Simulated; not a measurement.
# NiS2: parallel and opposed starts

Does NiS2 prefer parallel or opposed moments?

Calculated with an electronic-structure code; PBEsol with U = 6 eV on Ni d; plane-wave spin-polarised DFT, collinear, default PAW files, self-consistent single point.

Most raw output is cut from this account.

In doubt: warnings of the run leave room for a lower electronic state (step 2), so energies may not be the lowest and differences between runs may mislead.

## 1. The starting structure

The structure is orthorhombic, space group Pnnm (No. 58). Conventional cell: a = 4.612 Å, b = 5.703 Å, c = 3.564 Å, α = 90.00°, β = 90.00°, γ = 90.00°. Nearest to Ni lie 6 S at 2.37 to 2.40 Å. Nearest to S lie 1 S at 2.08 Å and 3 Ni at 2.37 to 2.40 Å. Farther neighbours and most contacts between anions are not listed.

## 2. Run 1 (ferro ++)

The first start has every moment pointing the same way.

Input file input.yaml:

```yaml
crystal:
  lattice:
    - [4.6122622101, 0.0, 0.0]
    - [0.0, 3.56422082, 0.0]
    - [-9.97831e-05, 0.0, 5.7034000094]
  atoms:
    - { symbol: Ni, position: [0.5, 0.5, 0.5], spin: 2.0 }
    - { symbol: Ni, position: [0.0, 0.0, 0.0], spin: 2.0 }
    - { symbol: S, position: [0.32050009, 0.5, 0.89002037] }
    - { symbol: S, position: [0.17950532, 0.0, 0.39003078] }
    - { symbol: S, position: [0.82049468, 0.0, 0.60996922] }
    - { symbol: S, position: [0.67949991, 0.5, 0.10997963] }
magnetization:
  spin_polarized: true
kpoints:
  mp_grid: { grid: [8, 10, 6] }
hamiltonian:
  xc: pbesol
  hubbard:
    sites: [{ species: Ni, l: d, u_eff: 6.0 }]
    projectors: ortho-atomic
scf:
  occupations: { method: fermi_dirac, width: 0.05 }
checkpoint:
  write: ground.run
  compress: false
  write_wavefunctions: false
  write_every: 100000
```

Command:

```sh
$ dft run input.yaml --threads 4 --pin off --max-ram 8192MiB --backend cpu --events-out ev --progress --plain --runs-dir out
```

The job ended after 64 s (4 threads of Arm Neoverse V1, shared host; peak memory 1.1 GiB).

Site moment by atom:

| atom | site moment (μB) |
| --- | --- |
| Ni1 | 1.45 |
| Ni2 | 1.45 |
| S3 | 0.15 |
| S4 | 0.15 |
| S5 | 0.15 |
| S6 | 0.15 |

The run ends ferromagnetic, with moments up to 1.45 μB.

## 3. Run 2 (antiferro q=(1/2,1/2,1/2) +−+−)

Wavevectors q are in fractions of the reciprocal vectors of the first cell as typed.

Now an order with opposed moments, at the same cutoff and smearing.

To compare like with like, the orbital state of the lowest run so far is carried over.

The cell is doubled to 12 atoms to hold this order.

Input file input.yaml:

```yaml
crystal:
  lattice:
    - [9.2245244202, 0.0, 0.0]
    - [4.6122622101, 3.56422082, 0.0]
    - [4.612162427, 0.0, 5.7034000094]
  atoms:
    - { symbol: Ni, position: [0.75, 0.5, 0.5], spin: 2.0 }
    - { symbol: Ni, position: [0.25, 0.5, 0.5], spin: -2.0 }
    - { symbol: Ni, position: [0.0, 0.0, 0.0], spin: 2.0 }
    - { symbol: Ni, position: [0.5, 0.0, 0.0], spin: -2.0 }
    - { symbol: S, position: [0.46523986, 0.5, 0.89002037] }
    - { symbol: S, position: [0.96523986, 0.5, 0.89002037] }
    - { symbol: S, position: [0.89473727, 0.0, 0.39003078] }
    - { symbol: S, position: [0.39473727, 0.0, 0.39003078] }
    - { symbol: S, position: [0.10526273, 0.0, 0.60996922] }
    - { symbol: S, position: [0.60526273, 0.0, 0.60996922] }
    - { symbol: S, position: [0.03476014, 0.5, 0.10997963] }
    - { symbol: S, position: [0.53476014, 0.5, 0.10997963] }
magnetization:
  spin_polarized: true
kpoints:
  mp_grid: { grid: [6, 12, 6] }
hamiltonian:
  xc: pbesol
  hubbard:
    occupation_matrices:
      a0_more:
        matrix:
          - [0.9924, 0.0012, 0.0, 0.0005, 0.0]
          - [0.0012, 0.9905, 0.0, -0.0031, 0.0]
          - [0.0, 0.0, 0.9899, 0.0, 0.0002]
          - [0.0005, -0.0031, 0.0, 0.9909, 0.0]
          - [0.0, 0.0, 0.0002, 0.0, 0.9935]
      a0_less:
        matrix:
          - [0.5438, -0.3051, 0.0, -0.0487, 0.0]
          - [-0.3051, 0.7686, 0.0, -0.0384, 0.0]
          - [0.0, 0.0, 0.8926, 0.0, 0.2223]
          - [-0.0487, -0.0384, 0.0, 0.979, 0.0]
          - [0.0, 0.0, 0.2223, 0.0, 0.4066]
      a1_more:
        matrix:
          - [0.9924, -0.0012, 0.0, 0.0005, 0.0]
          - [-0.0012, 0.9905, 0.0, 0.0031, 0.0]
          - [0.0, 0.0, 0.9899, 0.0, -0.0002]
          - [0.0005, 0.0031, 0.0, 0.9909, 0.0]
          - [0.0, 0.0, -0.0002, 0.0, 0.9935]
      a1_less:
        matrix:
          - [0.5438, 0.3052, 0.0, -0.0487, 0.0]
          - [0.3052, 0.7685, 0.0, 0.0384, 0.0]
          - [0.0, 0.0, 0.8926, 0.0, -0.2223]
          - [-0.0487, 0.0384, 0.0, 0.979, 0.0]
          - [0.0, 0.0, -0.2223, 0.0, 0.4066]
    sites:
      - { site: 0, l: d, u_eff: 6.0, starting_ns: [{ spin: up, occupation_matrix: a0_more }, { spin: down, occupation_matrix: a0_less }] }
      - { site: 1, l: d, u_eff: 6.0, starting_ns: [{ spin: up, occupation_matrix: a0_less }, { spin: down, occupation_matrix: a0_more }] }
      - { site: 2, l: d, u_eff: 6.0, starting_ns: [{ spin: up, occupation_matrix: a1_more }, { spin: down, occupation_matrix: a1_less }] }
      - { site: 3, l: d, u_eff: 6.0, starting_ns: [{ spin: up, occupation_matrix: a1_less }, { spin: down, occupation_matrix: a1_more }] }
    projectors: ortho-atomic
scf:
  occupations: { method: fermi_dirac, width: 0.05 }
  lower_state_search: "off"
checkpoint:
  write: ground.run
  compress: false
  write_wavefunctions: false
  write_every: 100000
```

Wall time 96 s (4 threads); peak memory 2.6 GiB.

Site moment by atom:

| atom | site moment (μB) |
| --- | --- |
| Ni1 | 1.36 |
| Ni2 | -1.36 |
| Ni3 | 1.36 |
| Ni4 | -1.36 |
| S5 | 0.04 |
| S6 | -0.04 |
| S7 | 0.04 |
| S8 | -0.04 |
| S9 | 0.04 |
| S10 | -0.04 |
| S11 | 0.04 |
| S12 | -0.04 |

The run ends antiferromagnetic, with moments up to 1.36 μB, 25.5 meV an atom below the first run in free energy.

## 4. Start 3: antiferro +−

A self-consistent run from these starting moments shows which magnetic state they lead to.

The shells start from the occupation matrices of the lowest run so far, in the hope that the orders share one orbital state.

Input file input.yaml:

```yaml
crystal:
  lattice:
    - [4.6122622101, 0.0, 0.0]
    - [0.0, 3.56422082, 0.0]
    - [-9.97831e-05, 0.0, 5.7034000094]
  atoms:
    - { symbol: Ni, position: [0.5, 0.5, 0.5], spin: 2.0 }
    - { symbol: Ni, position: [0.0, 0.0, 0.0], spin: -2.0 }
    - { symbol: S, position: [0.32050009, 0.5, 0.89002037] }
    - { symbol: S, position: [0.17950532, 0.0, 0.39003078] }
    - { symbol: S, position: [0.82049468, 0.0, 0.60996922] }
    - { symbol: S, position: [0.67949991, 0.5, 0.10997963] }
magnetization:
  spin_polarized: true
kpoints:
  mp_grid: { grid: [8, 10, 6] }
hamiltonian:
  xc: pbesol
  hubbard:
    occupation_matrices:
      a0_more:
        matrix:
          - [0.9892, 0.001, 0.0, -0.0001, 0.0]
          - [0.001, 0.9882, 0.0, -0.0032, 0.0]
          - [0.0, 0.0, 0.9869, 0.0, -0.0011]
          - [-0.0001, -0.0032, 0.0, 0.9891, 0.0]
          - [0.0, 0.0, -0.0011, 0.0, 0.9902]
      a0_less:
        matrix:
          - [0.5762, -0.2671, 0.0, -0.0417, 0.0]
          - [-0.2671, 0.8051, 0.0, -0.0329, 0.0]
          - [0.0, 0.0, 0.8988, 0.0, 0.2175]
          - [-0.0417, -0.0329, 0.0, 0.9795, 0.0]
          - [0.0, 0.0, 0.2175, 0.0, 0.3928]
      a1_more:
        matrix:
          - [0.9892, -0.001, 0.0, -0.0001, 0.0]
          - [-0.001, 0.9882, 0.0, 0.0032, 0.0]
          - [0.0, 0.0, 0.9869, 0.0, 0.0011]
          - [-0.0001, 0.0032, 0.0, 0.9891, 0.0]
          - [0.0, 0.0, 0.0011, 0.0, 0.9902]
      a1_less:
        matrix:
          - [0.5761, 0.2671, 0.0, -0.0417, 0.0]
          - [0.2671, 0.805, 0.0, 0.0329, 0.0]
          - [0.0, 0.0, 0.8988, 0.0, -0.2175]
          - [-0.0417, 0.0329, 0.0, 0.9795, 0.0]
          - [0.0, 0.0, -0.2175, 0.0, 0.3928]
    sites:
      - { site: 0, l: d, u_eff: 6.0, starting_ns: [{ spin: up, occupation_matrix: a0_more }, { spin: down, occupation_matrix: a0_less }] }
      - { site: 1, l: d, u_eff: 6.0, starting_ns: [{ spin: up, occupation_matrix: a1_less }, { spin: down, occupation_matrix: a1_more }] }
    projectors: ortho-atomic
scf:
  occupations: { method: fermi_dirac, width: 0.05 }
  lower_state_search: "off"
checkpoint:
  write: ground.run
  compress: false
  write_wavefunctions: false
  write_every: 100000
```

The job ended after 38 s (4 threads; peak memory 1.1 GiB; 2.5 min of CPU time).

Site moment by atom:

| atom | site moment (μB) |
| --- | --- |
| Ni1 | 1.35 |
| Ni2 | -1.35 |
| S3 | -0.04 |
| S4 | 0.04 |
| S5 | 0.04 |
| S6 | -0.04 |

The run ends antiferromagnetic, with moments up to 1.35 μB, 29.9 meV an atom below the first run in free energy.

## 5. Start 4: antiferro q=(1/2,1/2,0) +−+−

The density is converged from the given moments; the state reached depends on that start.

The shells start from the occupation matrices of the lowest run so far, in the hope that the orders share one orbital state.

The cell is doubled to 12 atoms to hold this order.

Input file input.yaml:

```yaml
crystal:
  lattice:
    - [9.2245244202, 0.0, 0.0]
    - [4.6122622101, 3.56422082, 0.0]
    - [-9.97831e-05, 0.0, 5.7034000094]
  atoms:
    - { symbol: Ni, position: [0.0, 0.5, 0.5], spin: 2.0 }
    - { symbol: Ni, position: [0.5, 0.5, 0.5], spin: -2.0 }
    - { symbol: Ni, position: [0.0, 0.0, 0.0], spin: 2.0 }
    - { symbol: Ni, position: [0.5, 0.0, 0.0], spin: -2.0 }
    - { symbol: S, position: [0.910250045, 0.5, 0.89002037] }
    - { symbol: S, position: [0.410250045, 0.5, 0.89002037] }
    - { symbol: S, position: [0.08975266, 0.0, 0.39003078] }
    - { symbol: S, position: [0.58975266, 0.0, 0.39003078] }
    - { symbol: S, position: [0.41024734, 0.0, 0.60996922] }
    - { symbol: S, position: [0.91024734, 0.0, 0.60996922] }
    - { symbol: S, position: [0.089749955, 0.5, 0.10997963] }
    - { symbol: S, position: [0.589749955, 0.5, 0.10997963] }
magnetization:
  spin_polarized: true
kpoints:
  mp_grid: { grid: [6, 9, 6] }
hamiltonian:
  xc: pbesol
  hubbard:
    occupation_matrices:
      a0_more:
        matrix:
          - [0.9878, 0.0012, 0.0, -0.0003, 0.0]
          - [0.0012, 0.9887, 0.0, -0.0031, 0.0]
          - [0.0, 0.0, 0.9856, 0.0, -0.0015]
          - [-0.0003, -0.0031, 0.0, 0.9893, 0.0]
          - [0.0, 0.0, -0.0015, 0.0, 0.9901]
      a0_less:
        matrix:
          - [0.5438, -0.2642, 0.0, -0.043, 0.0]
          - [-0.2642, 0.8222, 0.0, -0.0313, 0.0]
          - [0.0, 0.0, 0.9188, 0.0, 0.1949]
          - [-0.043, -0.0313, 0.0, 0.9789, 0.0]
          - [0.0, 0.0, 0.1949, 0.0, 0.3917]
      a1_more:
        matrix:
          - [0.9878, -0.0012, 0.0, -0.0003, 0.0]
          - [-0.0012, 0.9887, 0.0, 0.0031, 0.0]
          - [0.0, 0.0, 0.9856, 0.0, 0.0015]
          - [-0.0003, 0.0031, 0.0, 0.9893, 0.0]
          - [0.0, 0.0, 0.0015, 0.0, 0.9901]
      a1_less:
        matrix:
          - [0.5437, 0.2642, 0.0, -0.043, 0.0]
          - [0.2642, 0.8222, 0.0, 0.0313, 0.0]
          - [0.0, 0.0, 0.9188, 0.0, -0.1949]
          - [-0.043, 0.0313, 0.0, 0.9789, 0.0]
          - [0.0, 0.0, -0.1949, 0.0, 0.3917]
    sites:
      - { site: 0, l: d, u_eff: 6.0, starting_ns: [{ spin: up, occupation_matrix: a0_more }, { spin: down, occupation_matrix: a0_less }] }
      - { site: 1, l: d, u_eff: 6.0, starting_ns: [{ spin: up, occupation_matrix: a0_less }, { spin: down, occupation_matrix: a0_more }] }
      - { site: 2, l: d, u_eff: 6.0, starting_ns: [{ spin: up, occupation_matrix: a1_more }, { spin: down, occupation_matrix: a1_less }] }
      - { site: 3, l: d, u_eff: 6.0, starting_ns: [{ spin: up, occupation_matrix: a1_less }, { spin: down, occupation_matrix: a1_more }] }
    projectors: ortho-atomic
scf:
  occupations: { method: fermi_dirac, width: 0.05 }
  lower_state_search: "off"
checkpoint:
  write: ground.run
  compress: false
  write_wavefunctions: false
  write_every: 100000
```

Elapsed: 83 s, on 4 threads; peak memory 3.2 GiB.

The run ends antiferromagnetic, with moments up to 1.37 μB, 24.9 meV an atom below the first run in free energy.

## 6. Start 5: antiferro q=(1/2,1/2,1/2) +−+−

An open shell under U can end in several orbital states, so this order is run again from the occupation matrices of the lowest run so far.

input.yaml, the sections that differ from step 5:

```yaml
crystal:
  lattice:
    - [9.2245244202, 0.0, 0.0]
    - [4.6122622101, 3.56422082, 0.0]
    - [4.612162427, 0.0, 5.7034000094]
  atoms:
    - { symbol: Ni, position: [0.75, 0.5, 0.5], spin: 2.0 }
    - { symbol: Ni, position: [0.25, 0.5, 0.5], spin: -2.0 }
    - { symbol: Ni, position: [0.0, 0.0, 0.0], spin: 2.0 }
    - { symbol: Ni, position: [0.5, 0.0, 0.0], spin: -2.0 }
    - { symbol: S, position: [0.46523986, 0.5, 0.89002037] }
    - { symbol: S, position: [0.96523986, 0.5, 0.89002037] }
    - { symbol: S, position: [0.89473727, 0.0, 0.39003078] }
    - { symbol: S, position: [0.39473727, 0.0, 0.39003078] }
    - { symbol: S, position: [0.10526273, 0.0, 0.60996922] }
    - { symbol: S, position: [0.60526273, 0.0, 0.60996922] }
    - { symbol: S, position: [0.03476014, 0.5, 0.10997963] }
    - { symbol: S, position: [0.53476014, 0.5, 0.10997963] }
kpoints:
  mp_grid: { grid: [6, 12, 6] }
# magnetization, hamiltonian, scf, checkpoint: as in step 5
```

It took 94 s on 4 threads; peak memory 2.6 GiB.

The run ends antiferromagnetic, with moments up to 1.36 μB, 25.5 meV an atom below the first run in free energy.

It ends on the same state as the earlier run of this order.

## 7. Order 6, typed as ferro ++

The same order again, its shells started from the orbital state of the lowest run.

Input file input.yaml:

```yaml
crystal:
  lattice:
    - [4.6122622101, 0.0, 0.0]
    - [0.0, 3.56422082, 0.0]
    - [-9.97831e-05, 0.0, 5.7034000094]
  atoms:
    - { symbol: Ni, position: [0.5, 0.5, 0.5], spin: 2.0 }
    - { symbol: Ni, position: [0.0, 0.0, 0.0], spin: 2.0 }
    - { symbol: S, position: [0.32050009, 0.5, 0.89002037] }
    - { symbol: S, position: [0.17950532, 0.0, 0.39003078] }
    - { symbol: S, position: [0.82049468, 0.0, 0.60996922] }
    - { symbol: S, position: [0.67949991, 0.5, 0.10997963] }
magnetization:
  spin_polarized: true
kpoints:
  mp_grid: { grid: [8, 10, 6] }
hamiltonian:
  xc: pbesol
  hubbard:
    occupation_matrices:
      a0_more:
        matrix:
          - [0.9878, 0.0012, 0.0, -0.0003, 0.0]
          - [0.0012, 0.9887, 0.0, -0.0031, 0.0]
          - [0.0, 0.0, 0.9856, 0.0, -0.0015]
          - [-0.0003, -0.0031, 0.0, 0.9893, 0.0]
          - [0.0, 0.0, -0.0015, 0.0, 0.9901]
      a0_less:
        matrix:
          - [0.5438, -0.2642, 0.0, -0.043, 0.0]
          - [-0.2642, 0.8222, 0.0, -0.0313, 0.0]
          - [0.0, 0.0, 0.9188, 0.0, 0.1949]
          - [-0.043, -0.0313, 0.0, 0.9789, 0.0]
          - [0.0, 0.0, 0.1949, 0.0, 0.3917]
      a1_more:
        matrix:
          - [0.9878, -0.0012, 0.0, -0.0003, 0.0]
          - [-0.0012, 0.9887, 0.0, 0.0031, 0.0]
          - [0.0, 0.0, 0.9856, 0.0, 0.0015]
          - [-0.0003, 0.0031, 0.0, 0.9893, 0.0]
          - [0.0, 0.0, 0.0015, 0.0, 0.9901]
      a1_less:
        matrix:
          - [0.5437, 0.2642, 0.0, -0.043, 0.0]
          - [0.2642, 0.8222, 0.0, 0.0313, 0.0]
          - [0.0, 0.0, 0.9188, 0.0, -0.1949]
          - [-0.043, 0.0313, 0.0, 0.9789, 0.0]
          - [0.0, 0.0, -0.1949, 0.0, 0.3917]
    sites:
      - { site: 0, l: d, u_eff: 6.0, starting_ns: [{ spin: up, occupation_matrix: a0_more }, { spin: down, occupation_matrix: a0_less }] }
      - { site: 1, l: d, u_eff: 6.0, starting_ns: [{ spin: up, occupation_matrix: a1_more }, { spin: down, occupation_matrix: a1_less }] }
    projectors: ortho-atomic
scf:
  occupations: { method: fermi_dirac, width: 0.05 }
  lower_state_search: "off"
checkpoint:
  write: ground.run
  compress: false
  write_wavefunctions: false
  write_every: 100000
```

It took 50 s on 4 threads; peak memory 1.1 GiB.

The run ends ferromagnetic, with moments up to 1.45 μB.

It ends on the same state as the earlier run of this order.

## 8. Energies of the orders

Lowest of the starts tried; no proof of the ground state. Ranking, by row:

| typed order | final state | order kept | energy over the lowest (meV an atom) | energy (meV a magnetic atom) | largest moment (μB) | net moment (μB a cell) | atoms |
| --- | --- | --- | --- | --- | --- | --- | --- |
| antiferro +- | antiferromagnetic | yes | 0 | 0 | 1.347 | 0 | 6 |
| antiferro q=(1/2,1/2,1/2) +-+- | antiferromagnetic | yes | 4.429 | 13.29 | 1.357 | 0 | 12 |
| antiferro q=(1/2,1/2,0) +-+- | antiferromagnetic | yes | 5.086 | 15.26 | 1.369 | 0 | 12 |
| ferro ++ | ferromagnetic | yes | 29.94 | 89.81 | 1.447 | 3.941 | 6 |

## 9. Check by the couplings

Couplings from a run on the lowest state (constrained moments), for some of the shells:

| pair | distance (Å) | mean J (meV) | range within the shell (meV) |
| --- | --- | --- | --- |
| Ni–Ni | 3.56 | -1.90 | 0 |
| Ni–Ni | 4.08 | -3.51 | 0 |
| Ni–Ni | 4.61 | -0.680 | 0 |
| Ni–Ni | 5.70 | -1.21 | 0 |
| Ni–Ni | 5.83 | -7.52 | 0 |
| Ni–Ni | 6.48 | -0.234 | 0 |
| Ni–Ni | 6.73 | -1.13 | 0 |
| Ni–Ni | 7.13 | -3.33 | 0 |

With E = −Σ J e·e over ordered pairs, summed pair by pair out to 11.66 Å, the orders cost (meV a magnetic atom):

| typed order | self-consistent | from the couplings |
| --- | --- | --- |
| antiferro +- | 0.0 | 0.0 |
| antiferro q=(1/2,1/2,1/2) +-+- | 13.3 | 19.8 |
| antiferro q=(1/2,1/2,0) +-+- | 15.3 | 15.3 |
| ferro ++ | 89.8 | 61.0 |

## 10. What came out

| Property | Result |
| --- | --- |
| lowest state found | antiferromagnetic (typed antiferro +−) |
| largest site moment in that state | 1.35 μB |
| net moment a cell in that state | 0 μB |
| next state | antiferromagnetic, 13.3 meV a magnetic atom higher |

What this shows: Of the runs that finished, the antiferromagnetic state from the start «antiferro +−» lies lowest, with moments up to 1.35 μB, 13 meV a magnetic atom below the next, another antiferromagnetic state. A coupling run on the lowest state with moments reads a negative rotation (-91 meV a cell at q = (0.00, 0.40, 0.00) of its cell, a point of a coarse mesh), so another order, collinear or not, may lie lower; for orders in the ranking the self-consistent energies outweigh this reading. The couplings rank the orders otherwise than the self-consistent runs; why was not tested.

What this leaves open: The k meshes of the cells are not all equivalent, which blurs small differences. Only free energies at a smearing of 0.05 eV are compared; with states at the Fermi level the differences shift at zero width. Only the starts of this study were tried; further patterns, canted and longer-period orders are not in the ranking. The cell is a computed entry of a database, at its computed volume; whether it is the phase that this substance takes at low temperature was not checked, so the results belong to this structure alone. The program's own search for lower states was off in the run that this rests on. This state has no gap, for one spin at least. Whether the real crystal is a metal was not checked: correlation or a distortion that this level or cell lacks can open a gap in such compounds, and a U can create order in a metal.

[Logs and program files are shortened in this print: banners, set-up blocks, solver, clock and traceback lines can be left out without a mark of their own.]

[Logs are printed without paths, hosts, clocks, repeated set-up lines and the standing remarks that a program may print on its own settings, such as how far it seeks lower states.]

[Hosts, paths, dates, database ids (printed as entryN), source tags and the programs' standing remarks are cut or masked in the printed files.]

[Where a cell is said to come from a database of computed structures, the database is the Materials Project.]
